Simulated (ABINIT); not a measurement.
**CsNbN2 (Fd-3m): a self-consistent loop beyond G0W0, cycle by cycle**

Wanted: G0W0 and self-consistent gaps of CsNbN2 (Fd-3m), with the cost of the cycles.

Method: PBEsol and many-body steps on it, plane waves, in ABINIT 10.8.3.

## Step 1: Starting point

The structure is cubic, space group Fd-3m (No. 227). The conventional cell has a = 8.962 Å, b = 8.962 Å, c = 8.962 Å, α = 90.00°, β = 90.00°, γ = 90.00°. Nearest to Cs lie 12 N at 3.72 Å and 4 Cs at 3.88 Å and 4 Nb at 3.88 Å. Nb has 4 N at 1.94 Å nearest. Nearest to N lie 2 Nb at 1.94 Å and 6 Cs at 3.72 Å. Farther neighbours and most contacts between anions are not listed.

As a file:

```cif
data_structure
_symmetry_space_group_name_H-M 'P 1'
_symmetry_Int_Tables_number 1
_cell_length_a 6.3373
_cell_length_b 6.3373
_cell_length_c 6.3373
_cell_angle_alpha 60.000
_cell_angle_beta 60.000
_cell_angle_gamma 60.000
_cell_volume 179.97
loop_
_atom_site_label
_atom_site_type_symbol
_atom_site_fract_x
_atom_site_fract_y
_atom_site_fract_z
_atom_site_occupancy
Cs1 Cs 0.25000 0.25000 0.25000 1
Cs2 Cs 0.00000 0.00000 0.00000 1
Nb3 Nb 0.75000 0.75000 0.75000 1
Nb4 Nb 0.50000 0.50000 0.50000 1
N5 N 0.62500 0.62500 0.62500 1
N6 N 0.12500 0.62500 0.62500 1
N7 N 0.62500 0.12500 0.62500 1
N8 N 0.62500 0.62500 0.12500 1
```

The cell and positions are those that the Materials Project relaxed with its own functionals (PBE, PBE+U or r2SCAN), kept fixed. Spin-orbit coupling is left out unless a step names it.

## Step 2: Empty states on the mesh, 2×2×2 mesh, 275 bands

This step: ABINIT 10.8.3; DFT, PBEsol, plane waves, norm-conserving pseudopotentials.

The sums over transitions need many empty states on a uniform mesh; this step solves for them.

run.abi reads:

```
acell 3*1.0 Angstrom
rprim 
  -0.000000000000 4.481159291200 4.481159291200
  4.481159291200 -0.000000000000 4.481159291200
  4.481159291200 4.481159291200 -0.000000000000
ntypat 3
znucl 55 41 7
natom 8
typat 1 1 2 2 3 3 3 3
xred 
  0.250000000000 0.250000000000 0.250000000000
  0.000000000000 -0.000000000000 0.000000000000
  0.750000000000 0.750000000000 0.750000000000
  0.500000000000 0.500000000000 0.500000000000
  0.625000000000 0.625000000000 0.625000000000
  0.125000000000 0.625000000000 0.625000000000
  0.625000000000 0.125000000000 0.625000000000
  0.625000000000 0.625000000000 0.125000000000
pp_dirpath "pseudos"
pseudos "Cs.upf, Nb.upf, N.upf"
ecut 37
ngkpt 2 2 2
nshiftk 1
shiftk 0 0 0
kptopt 1
chksymbreak 0
iscf -2
irdden 1
istwfk *1
nband 275
nbdbuf 24
tolwfr 1e-09
nstep 60
prtvol 0
indata_prefix "in"
outdata_prefix "out"
tmpdata_prefix "tmp"
```

The run is started by

```bash
$ OMP_NUM_THREADS=1 mpirun -n 3 abinit run.abi > log
```

Numbers of over 12 decimals in the logs are rounded to 6 here.

The log of the run:

```text
.Version 10.8.3 of ABINIT. v10.8.2 released Aug 2026.

 Symmetries : space group Fd -3 m (#227); Bravais cF (face-center cubic)
[... echo of the input left out ...]
== DATASET  1 ==================================================================
-   mpi_nproc: 3, omp_nthreads: 1 (-1 if OMP is not activated)

--- !DatasetInfo
iteration_state: {dtset: 1, }
dimensions: {natom: 8, nkpt: 3, mband: 275, nsppol: 1, nspinor: 1, nspden: 1, mpw: 13107, }
cutoff_energies: {ecut:  37.0, pawecutdg:  -1.0, }
[...]
2.29059    2.30064    2.30064    2.30064    2.31342    2.31342    2.33146    2.33146
   2.33147    2.37296    2.37326    2.37416    2.37641    2.37678    2.37803    2.38176
   2.38199    2.38279    2.38352
 prteigrs : prtvol=0 or 1, do not print more k-points.

== END DATASET(S) ==============================================================
================================================================================

 -outvars: echo values of variables after computation  --------
            nband         275
             nkpt           3
          spgroup         227
 [... the other variables as echoed above ...]

 Calculation completed.
```

Run time: 4.4 min. Hardware: 3 MPI ranks of Arm Neoverse V1, shared host; peak memory 0.52 GiB.

Numbers from this step:

```yaml
gap: 1.589 eV
k_of_the_valence_top: 0.5, 0, 0
k_of_the_conduction_bottom: 0, 0, 0
least_direct_gap: 1.602 eV
k_points_computed: 3
lowest_point_of_the_top_converged_band_above_the_valence_top: 55.3820 eV
```

On this mesh the gap is 1.589 eV.

The density comes from a self-consistent run that is not shown.

## Step 3: Screening, 2×2×2 mesh, 251 bands, screening to 130.6 eV

The RPA dielectric matrix is built and inverted for each q.

This step: RPA screening on PBEsol, plane waves, norm-conserving pseudopotentials.

Changes to run.abi since step 2:

```diff
@@ -26,10 +26,11 @@
 chksymbreak 0
-iscf -2
-irdden 1
 istwfk *1
-nband 275
-nbdbuf 24
-tolwfr 1e-09
-nstep 60
-prtvol 0
+occopt 1
+irdwfk 1
+optdriver 3
+nband 251
+ecuteps 4.8
+inclvkb 2
+awtr 1
+symchi 1
 indata_prefix "in"
```

The run is started by

```bash
$ OMP_NUM_THREADS=1 mpirun -n 4 abinit run.abi > log
```

The log of the run:

```text
.Version 10.8.3 of ABINIT. v10.8.2 released Aug 2026.

 Symmetries : space group Fd -3 m (#227); Bravais cF (face-center cubic)
[... echo of the input left out ...]
== DATASET  1 ==================================================================
-   mpi_nproc: 4, omp_nthreads: 1 (-1 if OMP is not activated)

--- !DatasetInfo
iteration_state: {dtset: 1, }
dimensions: {natom: 8, nkpt: 3, mband: 251, nsppol: 1, nspinor: 1, nspden: 1, mpw: 13107, }
cutoff_energies: {ecut:  37.0, pawecutdg:  -1.0, }
electrons: {nelect:   6.40000000E+01, charge:   0.00000000E+00, occopt:   1.00000000E+00, tsmear:   1.00000000E-02, }

 SCREENING: Calculation of the susceptibility and dielectric matrices

 Based on a program developped by R.W. Godby, V. Olevano, G. Onida, and L. Reining.
 Incorporated in ABINIT by V. Olevano, G.-M. Rignanese, and M. Torrent.
.Using double precision arithmetic ; gwpc =  8

[... cell and pseudopotentials left out ...]
--------------------------------------------------------------------------------

 ==== K-mesh for the wavefunctions ====
 Number of points in the irreducible wedge :     3
[... list of points left out ...]
 Together with 48 symmetry operations and time-reversal symmetry
 yields     8 points in the full Brillouin Zone.

 ==== Q-mesh for the screening function ====
 Number of points in the irreducible wedge :     3
[... list of points left out ...]
 Together with 48 symmetry operations and time-reversal symmetry
 yields     8 points in the full Brillouin Zone.

 setmesh: FFT mesh size selected  =    48x   48x   48
          total number of points  =       110592

 vcoul_init : cutoff-mode = AUXILIARY_FUNCTION
 q-points for optical limit:   1
     1)      0.000010    0.000020    0.000030

- screening: taking advantage of time-reversal symmetry
- Maximum band index for partially occupied states nbvw = 32
- Remaining bands to be divided among processors   nbcw = 219
- Number of bands treated by each node ~54

 Number of electrons calculated from density =   64.0000; Expected =   64.0000
 average of density, n =  0.052697
 r_s =    1.6547
 omega_plasma =   22.1435 [eV]

 calculating chi0 at frequencies [eV] :
  1    0.000000E+00    0.000000E+00
  2    0.000000E+00    2.214352E+01

--------------------------------------------------------------------------------
  q-point number  1        q = ( 0.000000, 0.000000, 0.000000) [r.l.u.]
--------------------------------------------------------------------------------
[... chi0 elements left out ...]
 For q-point:  0.000010 0.000020 0.000030
  dielectric constant =  13.5244
  dielectric constant without local fields =  14.7400

  Average fulfillment of the sum rule on Im[epsilon] for q-point    1 :     74.37  [%]
[... wings left out ...]
  q-point number  2        q = ( 0.500000, 0.000000, 0.000000) [r.l.u.]
--------------------------------------------------------------------------------
[... chi0 elements left out ...]
  Average fulfillment of the sum rule on Im[epsilon] for q-point    2 :     79.30  [%]

 [... 1 further q-points ...]
```

Run time: 2.2 min. Hardware: 4 MPI ranks; peak memory 3.3 GiB.

Numbers from this step:

- ε∞ with local fields, on this mesh, along the program's q direction: 13.52
- the same without local fields: 14.74
- plasma frequency: 22.14 eV
- plane waves in the screening matrix: 609

Local fields lower ε∞ by 8 %. On a Γ-centred mesh this coarse the value itself is usually too large, while a short band sum pulls it down.

## Step 4: G0W0

The self-energy is evaluated for the states that the input lists, and the levels follow from it, in one-shot runs by the linearised quasiparticle equation.

This step: G0W0 on PBEsol, plane waves, norm-conserving pseudopotentials.

Changes to run.abi since step 3:

```diff
@@ -29,8 +29,17 @@
 irdwfk 1
-optdriver 3
+optdriver 4
 nband 251
+gwcalctyp 0
+ecutsigx 37
+symsigma 1
+nkptgw 2
+kptgw 
+  0.5000000000 0.0000000000 0.0000000000
+  0.0000000000 0.0000000000 0.0000000000
+bdgw 
+  30 34
+  30 34
 ecuteps 4.8
-inclvkb 2
-awtr 1
-symchi 1
+irdscr 1
+ppmodel 1
 indata_prefix "in"
```

The log of the run:

```text
.Version 10.8.3 of ABINIT. v10.8.2 released Aug 2026.

 Symmetries : space group Fd -3 m (#227); Bravais cF (face-center cubic)
[... echo of the input left out ...]
== DATASET  1 ==================================================================
-   mpi_nproc: 4, omp_nthreads: 1 (-1 if OMP is not activated)

--- !DatasetInfo
iteration_state: {dtset: 1, }
dimensions: {natom: 8, nkpt: 3, mband: 251, nsppol: 1, nspinor: 1, nspden: 1, mpw: 13107, }
cutoff_energies: {ecut:  37.0, pawecutdg:  -1.0, }
electrons: {nelect:   6.40000000E+01, charge:   0.00000000E+00, occopt:   1.00000000E+00, tsmear:   1.00000000E-02, }

 SIGMA: Calculation of the GW corrections

 Based on a program developped by R.W. Godby, V. Olevano, G. Onida, and L. Reining.
 Incorporated in ABINIT by V. Olevano, G.-M. Rignanese, and M. Torrent.
.Using double precision arithmetic ; gwpc =  8

[... cell and pseudopotentials left out ...]
--------------------------------------------------------------------------------

 ==== K-mesh for the wavefunctions ====
 Number of points in the irreducible wedge :     3
[... list of points left out ...]
 Together with 48 symmetry operations and time-reversal symmetry
 yields     8 points in the full Brillouin Zone.

 ==== Q-mesh for screening function ====
 Number of points in the irreducible wedge :     3
[... list of points left out ...]
 Together with 48 symmetry operations and time-reversal symmetry
 yields     8 points in the full Brillouin Zone.

 vcoul_init : cutoff-mode = AUXILIARY_FUNCTION
 q-points for optical limit:   1
     1)      0.000010    0.000020    0.000030
 setmesh: FFT mesh size selected  =    72x   72x   72
          total number of points  =       373248

 Number of electrons calculated from density =   64.0000; Expected =   64.0000
 average of density, n =  0.052697
 r_s =    1.6547
 omega_plasma =   22.1435 [eV]

 === KS Band Gaps ===
  >>>> For spin  1
   Minimum direct gap =   1.6023 [eV], located at k-point      :   0.0000  0.0000  0.0000
   Fundamental gap    =   1.5889 [eV], Top of valence bands at :   0.5000  0.0000  0.0000
                                       Bottom of conduction at :   0.0000  0.0000  0.0000
 SIGMA fundamental parameters:
 PLASMON POLE MODEL  1
 number of plane-waves for SigmaX                13107
 number of plane-waves for SigmaC and W            609
 number of plane-waves for wavefunctions         13107
 number of bands                                   251
 number of independent spin polarizations            1
 number of spinorial components                      1
 number of k-points in IBZ                           3
 number of q-points in IBZ                           3
 number of symmetry operations                      48
 number of k-points in BZ                            8
 number of q-points in BZ                            8
 number of frequencies for dSigma/dE                 9
 frequency step for dSigma/dE [eV]                0.25
 number of omega for Sigma on real axis              0
 max omega for Sigma on real axis  [eV]           0.00
 zcut for avoiding poles [eV]                     0.10

 EPSILON^-1 parameters (SCR file):
 dimension of the eps^-1 matrix on file            609
 dimension of the eps^-1 matrix used               609
 number of plane-waves for wavefunctions         13107
 number of bands                                   251
 number of q-points in IBZ                           3
 number of frequencies                               2
 number of real frequencies                          1
 number of imag frequencies                          1

 matrix elements of self-energy operator (all in [eV])

 Perturbative Calculation

--- !SelfEnergy_ee
iteration_state: {dtset: 1, }
kpoint     : [   0.500,    0.000,    0.000, ]
spin       : 1
KS_gap     :    2.084
QP_gap     :    2.815
Delta_QP_KS:    0.731
data: !SigmaeeData |
     Band     E0 <VxcDFT>   SigX SigC(E0)      Z dSigC/dE  Sig(E)    E-E0       E
       30   4.094 -14.960 -17.906   3.176   0.760  -0.317 -14.785   0.174   4.268
       31   4.094 -14.960 -17.906   3.176   0.760  -0.317 -14.785   0.174   4.268
       32   4.981 -16.049 -18.663   3.067   0.752  -0.329 -15.708   0.340   5.322
       33   7.065 -14.842  -9.572  -3.920   0.794  -0.260 -13.770   1.071   8.136
       34   7.065 -14.842  -9.572  -3.920   0.794  -0.260 -13.770   1.071   8.136

--- !SelfEnergy_ee
iteration_state: {dtset: 1, }
kpoint     : [   0.000,    0.000,    0.000, ]
spin       : 1
KS_gap     :    1.602
QP_gap     :    2.414
Delta_QP_KS:    0.812
data: !SigmaeeData |
     Band     E0 <VxcDFT>   SigX SigC(E0)      Z dSigC/dE  Sig(E)    E-E0       E
       30   4.968 -16.009 -18.622   3.062   0.752  -0.329 -15.671   0.338   5.306
       31   4.968 -16.009 -18.622   3.062   0.752  -0.329 -15.671   0.338   5.306
       32   4.968 -16.009 -18.622   3.062   0.752  -0.329 -15.671   0.338   5.306
       33   6.570 -15.604 -10.197  -3.950   0.789  -0.267 -14.454   1.150   7.720
       34   6.570 -15.604 -10.197  -3.950   0.789  -0.267 -14.454   1.150   7.720

== END DATASET(S) ==============================================================
================================================================================

 -outvars: echo values of variables after computation  --------
           etotal      0.0000000000E+00
            nband         251
             nkpt           3
          spgroup         227
 [... the other variables as echoed above ...]

 Calculation completed.
```

The job ended after 48 s (4 MPI ranks; peak memory 2.5 GiB).

Numbers from this step:

```
G0W0 gap on the points computed              : 2.398 eV
starting gap on the mesh                     : 1.589 eV
k of the valence top                         : 0.5, 0, 0
k of the conduction bottom                   : 0, 0, 0
Z at the valence top                         : 0.752
Z at the conduction bottom                   : 0.789
least direct G0W0 gap on the computed points : 2.414 eV
```

The gap on the mesh goes from 1.59 eV to 2.40 eV, a correction of +0.81 eV.

## Step 5: evGW0, cycle 1

This step: evGW0 on PBEsol, plane waves, norm-conserving pseudopotentials.

Changes to run.abi since step 4:

```diff
@@ -31,12 +31,14 @@
 nband 251
-gwcalctyp 0
+gwcalctyp 10
 ecutsigx 37
 symsigma 1
-nkptgw 2
+nkptgw 3
 kptgw 
+  0.0000000000 0.0000000000 0.0000000000
   0.5000000000 0.0000000000 0.0000000000
-  0.0000000000 0.0000000000 0.0000000000
+  0.5000000000 0.5000000000 0.0000000000
 bdgw 
-  30 34
-  30 34
+  15 40
+  15 40
+  15 40
 ecuteps 4.8
```

The log of the run:

```text
.Version 10.8.3 of ABINIT. v10.8.2 released Aug 2026.

 Symmetries : space group Fd -3 m (#227); Bravais cF (face-center cubic)
[... echo of the input left out ...]
== DATASET  1 ==================================================================
-   mpi_nproc: 4, omp_nthreads: 1 (-1 if OMP is not activated)

--- !DatasetInfo
iteration_state: {dtset: 1, }
dimensions: {natom: 8, nkpt: 3, mband: 251, nsppol: 1, nspinor: 1, nspden: 1, mpw: 13107, }
cutoff_energies: {ecut:  37.0, pawecutdg:  -1.0, }
electrons: {nelect:   6.40000000E+01, charge:   0.00000000E+00, occopt:   1.00000000E+00, tsmear:   1.00000000E-02, }

 SIGMA: Calculation of the GW corrections

 Based on a program developped by R.W. Godby, V. Olevano, G. Onida, and L. Reining.
 Incorporated in ABINIT by V. Olevano, G.-M. Rignanese, and M. Torrent.
.Using double precision arithmetic ; gwpc =  8

[... cell and pseudopotentials left out ...]
--------------------------------------------------------------------------------

 ==== K-mesh for the wavefunctions ====
 Number of points in the irreducible wedge :     3
[... list of points left out ...]
 Together with 48 symmetry operations and time-reversal symmetry
 yields     8 points in the full Brillouin Zone.

 ==== Q-mesh for screening function ====
 Number of points in the irreducible wedge :     3
[... list of points left out ...]
 Together with 48 symmetry operations and time-reversal symmetry
 yields     8 points in the full Brillouin Zone.

 vcoul_init : cutoff-mode = AUXILIARY_FUNCTION
 q-points for optical limit:   1
     1)      0.000010    0.000020    0.000030
 setmesh: FFT mesh size selected  =    72x   72x   72
          total number of points  =       373248

 Number of electrons calculated from density =   64.0000; Expected =   64.0000
[...]
--- !SelfEnergy_ee
iteration_state: {dtset: 1, }
kpoint     : [   0.500,    0.000,    0.000, ]
spin       : 1
KS_gap     :    2.084
QP_gap     :    2.815
Delta_QP_KS:    0.731
data: !SigmaeeData |
     Band     E_DFT   <VxcDFT>   E(N-1)  <Hhartree>   SigX  SigC[E(N-1)]    Z     dSigC/dE  Sig[E(N)]  DeltaE  E(N)_pert E(N)_diago
[...]
--- !SelfEnergy_ee
iteration_state: {dtset: 1, }
kpoint     : [   0.500,    0.500,    0.000, ]
spin       : 1
KS_gap     :    3.215
QP_gap     :    4.007
Delta_QP_KS:    0.791
data: !SigmaeeData |
     Band     E_DFT   <VxcDFT>   E(N-1)  <Hhartree>   SigX  SigC[E(N-1)]    Z     dSigC/dE  Sig[E(N)]  DeltaE  E(N)_pert E(N)_diago
[...]
39     9.475   -16.742     9.475    26.217   -10.618    -4.444     0.768    -0.302   -15.451     1.291    10.766    11.156
       40     9.475   -16.742     9.475    26.217   -10.618    -4.444     0.768    -0.302   -15.451     1.291    10.766    11.156

 New Fermi energy :        2.473365E-01 Ha ,    6.730369E+00 eV

 === QP Band Gaps ===
  >>>> For spin  1
   Minimum direct gap =   2.6102 [eV], located at k-point      :   0.0000  0.0000  0.0000
   Fundamental gap    =   2.5932 [eV], Top of valence bands at :   0.5000  0.0000  0.0000
                                       Bottom of conduction at :   0.0000  0.0000  0.0000

 writing QP data on file : out_QPS

 Convergence of QP corrections
 >>>>> For spin  1 <<<<<
.  kptgw no:  1; Maximum DeltaE = (   0.000   0.000) for band index:  2
.  kptgw no:  2; Maximum DeltaE = (   0.128   0.000) for band index:  2
.  kptgw no:  3; Maximum DeltaE = (   0.182   0.000) for band index: 25

== END DATASET(S) ==============================================================
================================================================================

 -outvars: echo values of variables after computation  --------
           etotal      0.0000000000E+00
            nband         251
             nkpt           3
          spgroup         227
 [... the other variables as echoed above ...]

 Calculation completed.
```

Wall time 5.9 min (4 MPI ranks); peak memory 4 GiB.

Numbers from this step:

- quasiparticle gap on the points computed: 2.593 eV
- gap of the density functional on the mesh: 1.589 eV
- k of the valence top: 0.5, 0, 0
- k of the conduction bottom: 0, 0, 0
- Z at the valence top: 0.752
- Z at the conduction bottom: 0.789
- least direct quasiparticle gap on the computed points: 2.610 eV

Against G0W0 in ABINIT (2×2×2 mesh, 251 bands, screening to 130.6 eV, Godby-Needs plasmon pole), the gap moves by +0.195 eV. This first cycle still uses the starting levels; it takes the full correction, at all points of the mesh, and its linearised value is 2.398 eV.

## Step 6: evGW0, cycle 2

The corrected levels of the last cycle go back in.

Changes to run.abi since step 5:

```diff
@@ -46,2 +46,3 @@
 ppmodel 1
+irdqps 1
 indata_prefix "in"
```

The log of the run:

```text
.Version 10.8.3 of ABINIT. v10.8.2 released Aug 2026.

 Symmetries : space group Fd -3 m (#227); Bravais cF (face-center cubic)
[... echo of the input left out ...]
== DATASET  1 ==================================================================
-   mpi_nproc: 4, omp_nthreads: 1 (-1 if OMP is not activated)

--- !DatasetInfo
iteration_state: {dtset: 1, }
dimensions: {natom: 8, nkpt: 3, mband: 251, nsppol: 1, nspinor: 1, nspden: 1, mpw: 13107, }
cutoff_energies: {ecut:  37.0, pawecutdg:  -1.0, }
[...]
Convergence of QP corrections
 >>>>> For spin  1 <<<<<
.  kptgw no:  1; Maximum DeltaE = (   0.077   0.002) for band index: 20
.  kptgw no:  2; Maximum DeltaE = (  -0.002   0.003) for band index: 23
.  kptgw no:  3; Maximum DeltaE = (   0.005   0.000) for band index: 25

== END DATASET(S) ==============================================================
================================================================================

 -outvars: echo values of variables after computation  --------
           etotal      0.0000000000E+00
            nband         251
             nkpt           3
          spgroup         227
 [... the other variables as echoed above ...]

 Calculation completed.
```

The job ended after 5.9 min (4 MPI ranks; peak memory 4 GiB).

Numbers from this step:

```
quasiparticle gap on the points computed              : 2.494 eV
gap of the density functional on the mesh             : 1.589 eV
k of the valence top                                  : 0.5, 0, 0
k of the conduction bottom                            : 0, 0, 0
least direct quasiparticle gap on the computed points : 2.51 eV
```

Against the cycle before, the gap moves by −0.099 eV.

(Part 1 of 2 ends here.)

[Paths, hosts, dates, memory and timing lines, banners, echoed tables and standing remarks are left out of the program output.]

[Logs are printed without paths, hosts, clocks, repeated set-up lines and the standing remarks that a program may print on its own settings, such as how far it seeks lower states.]

[Runs of the session that timed out or met a known fault of the program may be left out.]

[Hosts, paths, dates, database ids (printed as entryN), source tags and the programs' standing remarks are cut or masked in the printed files.]

[G0W0 gaps are taken among the corrected bands and points alone; a level outside them can change the order at an edge.]

[Where the unnamed code stands beside ABINIT at settings called matched, ABINIT's density can come from a denser mesh and the files from another edition; pairs whose starting gaps differed by over 0.03 eV were left out, so agreement reads better than it is.]
